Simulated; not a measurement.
## Relaxing a frame of liquid Li2CO3 from 1100 K (120 atoms)

Wanted: the relaxed structure of a frame of liquid Li2CO3 from 1100 K (120 atoms) and its electronic structure.

Calculated with an electronic-structure code; Kohn-Sham DFT, r2SCAN, PAW (set soft_2), plane waves.

Most raw output is cut from this account.

**1. The starting structure**

The cell holds 120 atoms: 20 C, 60 O and 40 Li. Its edges and angles: a = 11.105 Å, b = 11.105 Å, c = 11.105 Å, α = 90.0°, β = 90.0°, γ = 90.0°. 40 Li+, 20 CO3 2- placed at random, at 1.79 g/cm³; overlaps pushed apart, then 10 ps at 1500 K with harmonic planar carbonate ions with charges +1 on C and -1 on O; Joung-Cheatham ions (J. Phys. Chem. B 112, 9020 (2008)); charges of ions scaled by 0.8. Snapshot after 20 ps at 1100 K and fixed volume. The starting density is a measured one.

Limits known from the start: The starting topology of bonds comes from the classical model. Only the Γ point is sampled, in a cell whose shortest periodic width is 11 Å.

**2. Single point at the start**

The forces at the start show how far the geometry lies from a minimum of this functional.

File input.yaml:

```yaml
crystal:
  lattice:
    - [11.10465, 0.0, 0.0]
    - [0.0, 11.10465, 0.0]
    - [0.0, 0.0, 11.10465]
  atoms:
    - { symbol: C, position: [0.49024, 0.81837, 0.39216] }
    - { symbol: O, position: [0.56152, 0.86711, 0.31916] }
    - { symbol: O, position: [0.41153, 0.89266, 0.42016] }
    - { symbol: O, position: [0.49266, 0.71056, 0.41852] }
    - { symbol: C, position: [0.9336, 0.96586, 0.94675] }
    - { symbol: O, position: [0.88568, 0.00349, 0.85292] }
    - { symbol: O, position: [0.95829, 0.84898, 0.95661] }
    - { symbol: O, position: [0.99205, 0.03371, 0.02771] }
    - { symbol: C, position: [0.66938, 0.49657, 0.46055] }
    - { symbol: O, position: [0.75222, 0.56154, 0.42609] }
    - { symbol: O, position: [0.69535, 0.39066, 0.475] }
    - { symbol: O, position: [0.58342, 0.5349, 0.54257] }
    - { symbol: C, position: [0.24334, 0.58011, 0.35732] }
    - { symbol: O, position: [0.19932, 0.62618, 0.26433] }
    - { symbol: O, position: [0.23168, 0.61488, 0.45954] }
    - { symbol: O, position: [0.30751, 0.4857, 0.34335] }
    - { symbol: C, position: [0.59826, 0.12121, 0.06091] }
    - { symbol: O, position: [0.54774, 0.07326, 0.15438] }
    - { symbol: O, position: [0.53919, 0.13788, 0.96837] }
    - { symbol: O, position: [0.719, 0.11184, 0.06783] }
    - { symbol: C, position: [0.32901, 0.69174, 0.04557] }
    - { symbol: O, position: [0.22423, 0.72987, 0.00724] }
    - { symbol: O, position: [0.4036, 0.76043, 0.10561] }
    - { symbol: O, position: [0.34616, 0.58639, 0.013] }
    - { symbol: C, position: [0.01615, 0.35231, 0.3069] }
    - { symbol: O, position: [0.12179, 0.29783, 0.32051] }
    - { symbol: O, position: [0.99889, 0.46629, 0.32977] }
    - { symbol: O, position: [0.92782, 0.28847, 0.29769] }
    - { symbol: C, position: [0.00072, 0.28707, 0.69289] }
    - { symbol: O, position: [0.95025, 0.37414, 0.64875] }
    - { symbol: O, position: [0.99712, 0.2025, 0.62322] }
    - { symbol: O, position: [0.07597, 0.30777, 0.78165] }
    - { symbol: C, position: [0.63312, 0.39379, 0.77215] }
    - { symbol: O, position: [0.57424, 0.4523, 0.85526] }
    - { symbol: O, position: [0.73824, 0.45048, 0.75264] }
    - { symbol: O, position: [0.59239, 0.30908, 0.71077] }
    - { symbol: C, position: [0.09715, 0.9451, 0.3198] }
    - { symbol: O, position: [0.11389, 0.8812, 0.41654] }
    - { symbol: O, position: [0.1804, 0.91853, 0.2398] }
    - { symbol: O, position: [0.01702, 0.02596, 0.30089] }
    - { symbol: C, position: [0.8681, 0.73246, 0.25891] }
    - { symbol: O, position: [0.76966, 0.71143, 0.20853] }
    - { symbol: O, position: [0.96108, 0.73211, 0.1885] }
    - { symbol: O, position: [0.86945, 0.79902, 0.34601] }
    - { symbol: C, position: [0.57797, 0.84667, 0.78796] }
    - { symbol: O, position: [0.63586, 0.89128, 0.87712] }
    - { symbol: O, position: [0.62094, 0.74271, 0.75353] }
    - { symbol: O, position: [0.50659, 0.89258, 0.7188] }
    - { symbol: C, position: [0.90802, 0.71283, 0.6209] }
    - { symbol: O, position: [0.92255, 0.66411, 0.72189] }
    - { symbol: O, position: [0.96506, 0.66798, 0.52772] }
    - { symbol: O, position: [0.86202, 0.81814, 0.6181] }
    - { symbol: C, position: [0.39512, 0.2151, 0.48563] }
    - { symbol: O, position: [0.39668, 0.18559, 0.3831] }
    - { symbol: O, position: [0.44056, 0.32366, 0.52143] }
    - { symbol: O, position: [0.30853, 0.1827, 0.54198] }
    - { symbol: C, position: [0.19178, 0.91812, 0.72996] }
    - { symbol: O, position: [0.11446, 0.98882, 0.69739] }
    - { symbol: O, position: [0.23989, 0.85053, 0.65672] }
    - { symbol: O, position: [0.26217, 0.93829, 0.81717] }
    - { symbol: C, position: [0.26742, 0.21258, 0.01168] }
    - { symbol: O, position: [0.2746, 0.17052, 0.11186] }
    - { symbol: O, position: [0.29288, 0.31856, 0.99288] }
    - { symbol: O, position: [0.21905, 0.1499, 0.93057] }
    - { symbol: C, position: [0.2986, 0.55626, 0.75213] }
    - { symbol: O, position: [0.3191, 0.45463, 0.72268] }
    - { symbol: O, position: [0.18702, 0.57902, 0.78152] }
    - { symbol: O, position: [0.36796, 0.62735, 0.70942] }
    - { symbol: C, position: [0.75901, 0.0933, 0.51606] }
    - { symbol: O, position: [0.65181, 0.09345, 0.47867] }
    - { symbol: O, position: [0.76826, 0.09993, 0.62938] }
    - { symbol: O, position: [0.85431, 0.05543, 0.46675] }
    - { symbol: C, position: [0.63914, 0.40609, 0.17142] }
    - { symbol: O, position: [0.57697, 0.33093, 0.23088] }
    - { symbol: O, position: [0.57349, 0.48581, 0.13092] }
    - { symbol: O, position: [0.74566, 0.42669, 0.17818] }
    - { symbol: C, position: [0.9404, 0.43795, 0.99623] }
    - { symbol: O, position: [0.02297, 0.46592, 0.0702] }
    [... 36 atom lines left out ...]
    - { symbol: Li, position: [0.40895, 0.31975, 0.70315] }
    - { symbol: Li, position: [0.42249, 0.0053, 0.91177] }
    - { symbol: Li, position: [0.13969, 0.7346, 0.55722] }
    - { symbol: Li, position: [0.9381, 0.00192, 0.6599] }
    - { symbol: Li, position: [0.32033, 0.79168, 0.26841] }
    - { symbol: Li, position: [0.82439, 0.82049, 0.84535] }
kpoints:
  mp_grid: { grid: [1, 1, 1] }
hamiltonian:
  xc: r2scan
scf:
  occupations: { method: fermi_dirac, width: 0.025 }
output:
  forces: true
  stress: true
  populations: true
  dos:
    method: { smearing: { sigma: 0.1 } }
    de: 0.1
    projected: { site_lists: { C: [C], Li: [Li], O: [O] } }
  eigenvalues: true
```

The run is started by

```
$ dft run input.yaml --threads 4 --pin off --max-ram 8192MiB --backend cpu --events-out ev --progress --plain --runs-dir out
```

Wall time 29 s (4 threads of Intel Xeon Platinum 8488C (Sapphire Rapids), shared host); peak memory 3.7 GiB; 1.8 min of CPU time.

Read from the output:

```yaml
free_energy: -47402.2194 eV
free_energy_per_atom: -395.0185 eV/atom
scf_cycles: 10
pressure: 4.302 GPa
r_m_s_force_component: 2.178 eV/Å
longest_force: 9.466 eV/Å
fermi_energy: 3.836 eV
spacing_of_highest_filled_and_lowest_empty_level: 3.431 eV
spilling_of_the_projection: 0.009964
```

The r.m.s. force component of 2.2 eV/Å and the pressure of 4.3 GPa set the starting point.

Length of the force by element:

```csv
element,coordination,atoms,mean length of the force (eV/Å),spread,least,most
C,all,20,4.69,2.00,1.13,9.13
Li,all,40,0.645,0.257,0.147,1.29
O,all,60,3.75,2.33,0.384,9.47
```

**3. Relaxation**

With the cell held, the atoms are moved downhill towards a nearby minimum.

input.yaml, the sections that differ from step 2:

```yaml
output:
  forces: true
relax:
  f_tol: 0.03
  max_steps: 200
# crystal, kpoints, hamiltonian, scf: as in step 2
```

Wall time 17 min (4 threads); peak memory 3.6 GiB; 66 min of CPU time.

Relaxation path (22 of 65):

```csv
step,energy less that of the first step (eV),largest force component (eV/Å)
1,0.0000,8.7870
4,-19.9954,1.0134
7,-22.9736,0.9622
10,-24.9203,0.6572
13,-26.1068,0.3527
16,-26.6048,0.6752
19,-26.9337,0.1486
22,-27.1089,0.4660
25,-27.3923,0.1625
28,-27.4968,0.3230
31,-27.5682,0.0459
35,-27.5912,0.0804
38,-27.6122,0.0595
41,-27.6593,0.0953
44,-27.7047,0.1967
47,-27.7269,0.3045
50,-27.7451,0.2401
53,-27.7660,0.2196
56,-27.7877,0.0413
59,-27.7887,0.0303
62,-27.8063,0.5460
65,-27.8455,0.0146
```

Relaxation steps 36, 53 were tried and not accepted.

The atoms that moved most (Å):

```csv
atom,dx,dy,dz,length
Li107,-0.042,1.588,0.945,1.848
Li92,1.146,-0.550,-1.203,1.750
O16,-0.759,0.520,-1.440,1.709
Li89,-1.045,-0.638,-1.172,1.695
O15,1.034,-0.861,-0.742,1.536
Li116,0.732,1.299,-0.204,1.505
Li105,1.177,0.864,0.039,1.461
O48,0.580,1.103,0.732,1.445
```

The relaxation changed the energy by -232 meV/atom, and atoms moved by 0.80 Å r.m.s., 1.8 Å at most.

**4. Structure statistics after relaxation**

Bonds before and after, by the cutoffs listed below:

```csv
pair,bonds before,bonds after,mean before (Å),mean after (Å),spread before (Å),spread after (Å)
O-Li,164,160,2.145,2.018,0.181,0.097
O-C,60,60,1.266,1.290,0.046,0.012
```

Density 1.79 g/cm³, 11.41 Å³ an atom.

g(r), total and by pair (bins of 0.2 Å):

```csv
r (Å),total,O-O,O-Li,O-C,Li-Li,Li-C,C-C
1.20,2.14,0.00,0.00,12.85,0.00,0.00,0.00
1.40,0.60,0.00,0.00,3.62,0.00,0.00,0.00
1.60,0.00,0.00,0.00,0.00,0.00,0.00,0.00
1.80,0.22,0.00,0.65,0.00,0.00,0.00,0.00
2.00,2.37,0.00,7.10,0.00,0.00,0.00,0.00
2.20,1.31,3.65,1.16,0.00,0.00,0.13,0.00
2.40,0.28,0.00,0.08,0.00,0.00,2.27,0.00
2.60,0.37,0.00,0.16,0.00,0.82,1.99,0.00
2.80,0.78,0.34,0.31,0.17,1.65,3.46,0.00
3.00,1.13,1.30,0.58,0.20,1.65,3.57,0.00
3.20,0.95,1.57,0.74,0.30,1.46,0.76,0.53
3.40,1.17,1.89,0.97,1.09,1.43,0.24,0.46
3.60,1.14,1.26,1.16,1.65,1.06,0.31,0.43
3.80,0.96,0.52,1.42,1.42,0.56,0.38,0.74
4.00,1.18,0.74,1.56,1.58,1.23,0.48,0.69
4.20,1.02,0.58,1.04,1.89,0.77,0.70,1.86
4.40,0.93,0.79,0.82,1.31,0.84,0.67,2.36
4.60,0.96,0.96,0.90,0.84,0.94,1.00,2.45
4.80,1.06,1.28,0.96,0.79,0.97,1.09,2.02
5.00,1.13,1.46,0.97,0.98,1.08,0.98,1.65
5.20,1.00,1.25,0.89,0.81,1.01,1.03,1.32
5.40,1.00,1.16,0.73,1.04,1.28,1.21,0.66
```

Bonds by pair of elements; cutoffs follow the first minimum of g(r), held within bounds set by covalent radii, and pairs that aren't listed don't count as bonded:

```csv
pair A-B,cutoff (Å),bonds,mean length (Å),spread (Å),shortest (Å),B about A,A about B
O-Li,2.48,160,2.02,0.097,1.83,2.67,4
O-C,1.73,60,1.29,0.012,1.27,1,3
```

How many atoms have how many bonded neighbours:

```csv
element,mean,3,4,5
C,3,20,0,0
Li,4,5,30,5
O,3.67,21,38,1
```

Bond angles (no mean is given where the spread exceeds 20°):

```csv
angle,count,mean (°),spread (°)
O-Li-O,245,-,-
C-O-Li,160,-,-
Li-O-Li,141,-,-
O-C-O,60,120,1.8
```

Bond length by coordination (bonds to H left out):

```csv
element,coordination,atoms,mean bond length (Å)
Li,3,5,1.93
Li,4,30,2.02
Li,5,5,2.08
O,3,21,1.74
O,4,38,1.85
O,5,1,1.98
```

By these cutoffs all C atoms have 3, 75 % of Li atoms have 4 and 63 % of O atoms have 4 bonded neighbours.

[end of part 1 of 2]

[Logs are printed without paths, hosts, clocks, repeated set-up lines and the standing remarks that a program may print on its own settings, such as how far it seeks lower states.]

[Hosts, paths, dates, database ids (printed as entryN), source tags and the programs' standing remarks are cut or masked in the printed files.]
